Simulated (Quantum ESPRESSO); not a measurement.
# BaCoS2: which magnetic order is lowest

Aim: find out which collinear order of BaCoS2 costs least.

Main program and level: Quantum ESPRESSO 7.5; PBEsol with U = 3.5 eV on Co d (ortho-atomic projectors); plane waves with GBRV 1.5 PBEsol potentials, no spin-orbit coupling.

## 1. The structure

The structure is orthorhombic, space group Cmme (No. 67). The conventional cell has a = 6.441 Å, b = 6.493 Å, c = 8.941 Å, α = 90.00°, β = 90.00°, γ = 90.00°. Nearest to Ba lie 9 S at 3.12 to 3.54 Å and 1 Co at 3.53 Å. Nearest to Co lie 5 S at 2.29 to 2.43 Å. S has 1 Co at 2.29 Å and 5 Ba at 3.12 to 3.27 Å nearest. Nearest to S lie 4 Co at 2.43 Å and 4 Ba at 3.54 Å. Farther neighbours and most contacts between anions are not listed.

The cell comes from the Crystallography Open Database.

## 2. Start 1: ferro ++

The signs are those of the starting moments on the seeded atoms, the atoms that are given a moment.

Contents of pw.in:

```
&CONTROL
  calculation = 'scf'
  prefix = 'pwscf'
  outdir = './tmp'
  pseudo_dir = './pseudo'
  disk_io = 'nowf'
/
&SYSTEM
  ibrav = 0
  celldm(1) = 8
  nat = 8
  ntyp = 3
  ecutwfc = 40
  ecutrho = 280
  nbnd = 54
  occupations = 'smearing'
  smearing = 'fd'
  degauss = 0.00367493
  nspin = 2
  starting_magnetization(1) = 0
  starting_magnetization(2) = 0.1765
  starting_magnetization(3) = 0
/
&ELECTRONS
  conv_thr = 1.6d-08
  electron_maxstep = 150
  mixing_beta = 0.3
/
ATOMIC_SPECIES
Ba    137.3270 ba_pbesol_v1.uspp.F.UPF
Co     58.9332 co_pbesol_v1.2.uspp.F.UPF
S      32.0600 s_pbesol_v1.4.uspp.F.UPF
CELL_PARAMETERS alat
   0.7607683054095   -0.7668272397966    0.0000000000000
   0.7607683054095    0.7668272397966    0.0000000000000
   0.0000000000000    0.0000000000000    2.1119106737286
ATOMIC_POSITIONS crystal
Ba      0.7500000000    0.2500000000    0.1981000000
Ba      0.2500000000    0.7500000000    0.8019000000
Co      0.7500000000    0.2500000000    0.5932000000
Co      0.2500000000    0.7500000000    0.4068000000
S       0.7500000000    0.2500000000    0.8496000000
S       0.2500000000    0.7500000000    0.1504000000
S       0.7500000000    0.7500000000    0.5000000000
S       0.2500000000    0.2500000000    0.5000000000
K_POINTS automatic
4 4 2 0 0 0
HUBBARD {ortho-atomic}
U Co-3d 3.5000
```

Launch:

```bash
OMP_NUM_THREADS=1 mpirun -n 4 pw.x -nk 4 -in pw.in > pw.out
```

Output:

```text
Program PWSCF v.7.5 starts

     Message from routine setup:
     using ibrav=0 with symmetry is DISCOURAGED, use correct ibrav instead

     K-points division:     npool     =       4
     Subspace diagonalization in iterative solution of the eigenvalue problem:

     G-vector sticks info
     --------------------
     sticks:   dense  smooth     PW     G-vecs:    dense   smooth      PW
     Sum        1657     949    281                99833    43153    6917

     Using Slab Decomposition

     bravais-lattice index     =            0
     lattice parameter (alat)  =       8.0000  a.u.
     unit-cell volume          =    1261.6109 (a.u.)^3
     number of atoms/cell      =            8
     number of atomic types    =            3
     number of electrons       =        78.00
     number of Kohn-Sham states=           54
     kinetic-energy cutoff     =      40.0000  Ry
     charge density cutoff     =     280.0000  Ry
     scf convergence threshold =      1.6E-08
     mixing beta               =       0.3000
     number of iterations used =            8  plain     mixing
     Exchange-correlation= SLA  PW   PSX  PSC
                           (   1   4  10   8   0   0   0)
     Hubbard projectors: ortho-atomic
     Hubbard parameters of DFT+U (Dudarev formulation) in eV:
     U(Co-3d) =  3.5000

     Internal variables: lda_plus_u =T, lda_plus_u_kind = 0

     Internal variables: orbital_resolved =F, hub_pot_fix =F, apply_U = F

     celldm(1)=   8.000000  celldm(2)=   0.000000  celldm(3)=   0.000000
     celldm(4)=   0.000000  celldm(5)=   0.000000  celldm(6)=   0.000000

     crystal axes: (cart. coord. in units of alat)
               a(1) = (   0.760768  -0.766827   0.000000 )
               a(2) = (   0.760768   0.766827   0.000000 )
               a(3) = (   0.000000   0.000000   2.111911 )

     reciprocal axes: (cart. coord. in units 2 pi/alat)
               b(1) = (  0.657230 -0.652037  0.000000 )
               b(2) = (  0.657230  0.652037 -0.000000 )
               b(3) = ( -0.000000  0.000000  0.473505 )

     PseudoPot. # 1 for Ba read from file:
     ba_pbesol_v1.uspp.F.UPF
     Pseudo is Ultrasoft + core correction, Zval = 10.0
     Generated by new atomic code, or converted to UPF format
     Using radial grid of  907 points,  7 beta functions with:
                l(1) =   0
                l(2) =   0
                l(3) =   1
                l(4) =   1
                l(5) =   2
                l(6) =   2
                l(7) =   3
     Q(r) pseudized with  6 coefficients,  rinner =    1.700   1.700   1.700
                                                       1.700   1.700   1.700
                                                       1.700

     PseudoPot. # 2 for Co read from file:
     co_pbesol_v1.2.uspp.F.UPF
     Pseudo is Ultrasoft + core correction, Zval = 17.0
     Generated by new atomic code, or converted to UPF format
     Using radial grid of  863 points,  6 beta functions with:
                l(1) =   0
                l(2) =   0
                l(3) =   1
                l(4) =   1
                l(5) =   2
                l(6) =   2
     Q(r) pseudized with  8 coefficients,  rinner =    1.200   1.200   1.200
                                                       1.200   1.200

     PseudoPot. # 3 for S  read from file:
     s_pbesol_v1.4.uspp.F.UPF
     Pseudo is Ultrasoft + core correction, Zval =  6.0
     Generated by new atomic code, or converted to UPF format
     Using radial grid of  907 points,  6 beta functions with:
                l(1) =   0
                l(2) =   0
                l(3) =   1
                l(4) =   1
                l(5) =   2
                l(6) =   2
     Q(r) pseudized with  8 coefficients,  rinner =    1.300   1.300   1.300
                                                       1.300   1.300

     atomic species   valence    mass     pseudopotential
     Ba               10.00   137.32700     Ba( 1.00)
     Co               17.00    58.93320     Co( 1.00)
     S                 6.00    32.06000     S ( 1.00)

     Starting magnetic structure
     atomic species   magnetization
     Ba              0.000
     Co              0.176
     S               0.000

      8 Sym. Ops., with inversion, found ( 4 have fractional translation)

   Cartesian axes

     site n.     atom                  positions (alat units)
         1        Ba     tau(   1) = (   0.7607683  -0.3834136   0.4183695  )
         2        Ba     tau(   2) = (   0.7607683   0.3834136   1.6935412  )
         3        Co     tau(   3) = (   0.7607683  -0.3834136   1.2527854  )
         4        Co     tau(   4) = (   0.7607683   0.3834136   0.8591253  )
         5        S      tau(   5) = (   0.7607683  -0.3834136   1.7942793  )
         6        S      tau(   6) = (   0.7607683   0.3834136   0.3176314  )
         7        S      tau(   7) = (   1.1411525  -0.0000000   1.0559553  )
         8        S      tau(   8) = (   0.3803842   0.0000000   1.0559553  )

     number of k points=    14  Fermi-Dirac smearing, width (Ry)=  0.0037
                       cart. coord. in units 2pi/alat
        k(    1) = (   0.0000000   0.0000000   0.0000000), wk =   0.0312500
        k(    2) = (   0.0000000   0.0000000  -0.2367524), wk =   0.0312500
        k(    3) = (   0.1643076   0.1630093   0.0000000), wk =   0.1250000
        k(    4) = (   0.1643076   0.1630093  -0.2367524), wk =   0.1250000
        k(    5) = (  -0.3286152  -0.3260187   0.0000000), wk =   0.0625000
        [... 9 further k-points ...]

     Dense  grid:    99833 G-vectors     FFT dimensions: (  48,  48,  90)

     Smooth grid:    43153 G-vectors     FFT dimensions: (  36,  36,  72)

     Check: negative core charge=   -0.000011
     Generating pointlists ...
     new r_m :   0.3036 (alat units)  2.4288 (a.u.) for type    1
     new r_m :   0.2234 (alat units)  1.7869 (a.u.) for type    2
     new r_m :   0.2234 (alat units)  1.7869 (a.u.) for type    3

     Initial potential from superposition of free atoms

     starting charge      75.9722, renormalised to      78.0000

     negative rho (up, down):  9.953E-02 9.954E-02

     STARTING HUBBARD OCCUPATIONS:

     =================== HUBBARD OCCUPATIONS ===================
     ------------------------ ATOM    3 ------------------------
     Tr[ns(  3)] (up, down, total) =   5.00000  2.00000  7.00000
     Atomic magnetic moment for atom   3 =   3.00000
     [... lines left out ...]
     ------------------------ ATOM    4 ------------------------
     Tr[ns(  4)] (up, down, total) =   5.00000  2.00000  7.00000
     Atomic magnetic moment for atom   4 =   3.00000
     [... lines left out ...]
     Number of occupied Hubbard levels =   14.0000

     Atomic wfc used for Hubbard projectors are orthogonalized

     Starting wfcs are   68 randomized atomic wfcs

     Self-consistent Calculation

     iteration #  1     ecut=    40.00 Ry     beta= 0.30
     Davidson diagonalization with overlap
     ethr =  1.00E-02,  avg # of iterations =  4.0

     =================== HUBBARD OCCUPATIONS ===================
     ------------------------ ATOM    3 ------------------------
     Tr[ns(  3)] (up, down, total) =   4.72922  1.22232  5.95154
     Atomic magnetic moment for atom   3 =   3.50690
     [... lines left out ...]
     ------------------------ ATOM    4 ------------------------
     Tr[ns(  4)] (up, down, total) =   4.72922  1.22232  5.95154
     Atomic magnetic moment for atom   4 =   3.50690
     [... lines left out ...]
     Number of occupied Hubbard levels =   11.9031

     negative rho (up, down):  9.568E-02 9.530E-02

     total energy              =    -831.12496589 Ry
     estimated scf accuracy    <       6.83592143 Ry

     total magnetization       =     6.65 Bohr mag/cell
     absolute magnetization    =     7.64 Bohr mag/cell

     iteration #  2     ecut=    40.00 Ry     beta= 0.30
     Davidson diagonalization with overlap
     ethr =  8.76E-03,  avg # of iterations =  2.7

     negative rho (up, down):  9.479E-02 9.448E-02

     total energy              =    -831.74412903 Ry
     estimated scf accuracy    <      14.49298022 Ry

     total magnetization       =     1.42 Bohr mag/cell
     absolute magnetization    =     1.57 Bohr mag/cell

     iteration #  3     ecut=    40.00 Ry     beta= 0.30
     Davidson diagonalization with overlap
     ethr =  8.76E-03,  avg # of iterations =  1.5

     negative rho (up, down):  9.330E-02 9.283E-02

     total energy              =    -833.13223901 Ry
     estimated scf accuracy    <       0.60419803 Ry

     total magnetization       =     5.80 Bohr mag/cell
     absolute magnetization    =     6.15 Bohr mag/cell

     [... further iterations left out ...]

     iteration # 17     ecut=    40.00 Ry     beta= 0.30
     Davidson diagonalization with overlap
     ethr =  2.71E-08,  avg # of iterations =  2.0

     negative rho (up, down):  8.904E-02 8.927E-02

     total energy              =    -833.33444524 Ry
     estimated scf accuracy    <       0.00000128 Ry

     total magnetization       =     5.75 Bohr mag/cell
     absolute magnetization    =     5.84 Bohr mag/cell

     iteration # 18     ecut=    40.00 Ry     beta= 0.30
     Davidson diagonalization with overlap
     ethr =  1.65E-09,  avg # of iterations =  3.7

     negative rho (up, down):  8.904E-02 8.927E-02

     total energy              =    -833.33444626 Ry
     estimated scf accuracy    <       0.00000031 Ry

     total magnetization       =     5.75 Bohr mag/cell
     absolute magnetization    =     5.84 Bohr mag/cell

     iteration # 19     ecut=    40.00 Ry     beta= 0.30
     Davidson diagonalization with overlap
     ethr =  3.96E-10,  avg # of iterations =  2.4

     negative rho (up, down):  8.904E-02 8.927E-02

     total energy              =    -833.33444641 Ry
     estimated scf accuracy    <       0.00000010 Ry

     total magnetization       =     5.75 Bohr mag/cell
     absolute magnetization    =     5.84 Bohr mag/cell

     iteration # 20     ecut=    40.00 Ry     beta= 0.30
     Davidson diagonalization with overlap
     ethr =  1.33E-10,  avg # of iterations =  3.2

     negative rho (up, down):  8.904E-02 8.927E-02

     Magnetic moment per site  (integrated on atomic sphere of radius R)
     atom   1 (R=0.304)  charge=  7.3892  magn=  0.0045
     atom   2 (R=0.304)  charge=  7.3892  magn=  0.0045
     atom   3 (R=0.223)  charge= 14.9497  magn=  2.4326
     atom   4 (R=0.223)  charge= 14.9497  magn=  2.4326
     atom   5 (R=0.223)  charge=  3.7783  magn=  0.0640
     atom   6 (R=0.223)  charge=  3.7783  magn=  0.0640
     atom   7 (R=0.223)  charge=  3.7917  magn=  0.1298
     atom   8 (R=0.223)  charge=  3.7917  magn=  0.1298

     End of self-consistent calculation

     =================== HUBBARD OCCUPATIONS ===================
     ------------------------ ATOM    3 ------------------------
     Tr[ns(  3)] (up, down, total) =   4.93181  2.43463  7.36644
     Atomic magnetic moment for atom   3 =   2.49718
     [... lines left out ...]
     ------------------------ ATOM    4 ------------------------
     Tr[ns(  4)] (up, down, total) =   4.93181  2.43463  7.36644
     Atomic magnetic moment for atom   4 =   2.49718
     [... lines left out ...]
     Number of occupied Hubbard levels =   14.7329

     [... lines left out ...]
     the Fermi energy is     8.9626 ev

!    total energy              =    -833.33444649 Ry
     estimated scf accuracy    <       0.00000001 Ry
     smearing contrib. (-TS)   =      -0.00081279 Ry
     internal energy E=F+TS    =    -833.33363370 Ry

     The total energy is F=E-TS. E is the sum of the following terms:
     one-electron contribution =    -689.97984929 Ry
     hartree contribution      =     375.64518607 Ry
     xc contribution           =    -153.55118556 Ry
     ewald contribution        =    -365.59050443 Ry
     Hubbard energy            =       0.14271951 Ry

     total magnetization       =     5.75 Bohr mag/cell
     absolute magnetization    =     5.84 Bohr mag/cell

     convergence has been achieved in  20 iterations

=------------------------------------------------------------------------------=
   JOB DONE.
=------------------------------------------------------------------------------=
```

Wall time 1.8 min (4 MPI ranks of Arm Neoverse V1, shared host); peak memory 1.2 GiB.

Spin moment in the atom's sphere by atom:

```csv
atom,spin moment in the atom's sphere (μB)
Ba1,0.00
Ba2,0.00
Co3,2.43
Co4,2.43
S5,0.06
S6,0.06
S7,0.13
S8,0.13
```

Read from the output:

- smearing term TS: 0.01106 eV
- magnetization: 5.75 μB
- absolute magnetization: 5.836 μB
- final state: ferromagnetic

(Continued in part 2 of 3.)

[Logs and program files are shortened in this print: banners, set-up blocks, solver, clock and traceback lines can be left out without a mark of their own.]

[Logs are printed without paths, hosts, clocks, repeated set-up lines and the standing remarks that a program may print on its own settings, such as how far it seeks lower states.]

[Hosts, paths, dates, database ids (printed as entryN), source tags and the programs' standing remarks are cut or masked in the printed files.]

[Where a cell is said to come from a database of computed structures, the database is the Materials Project.]
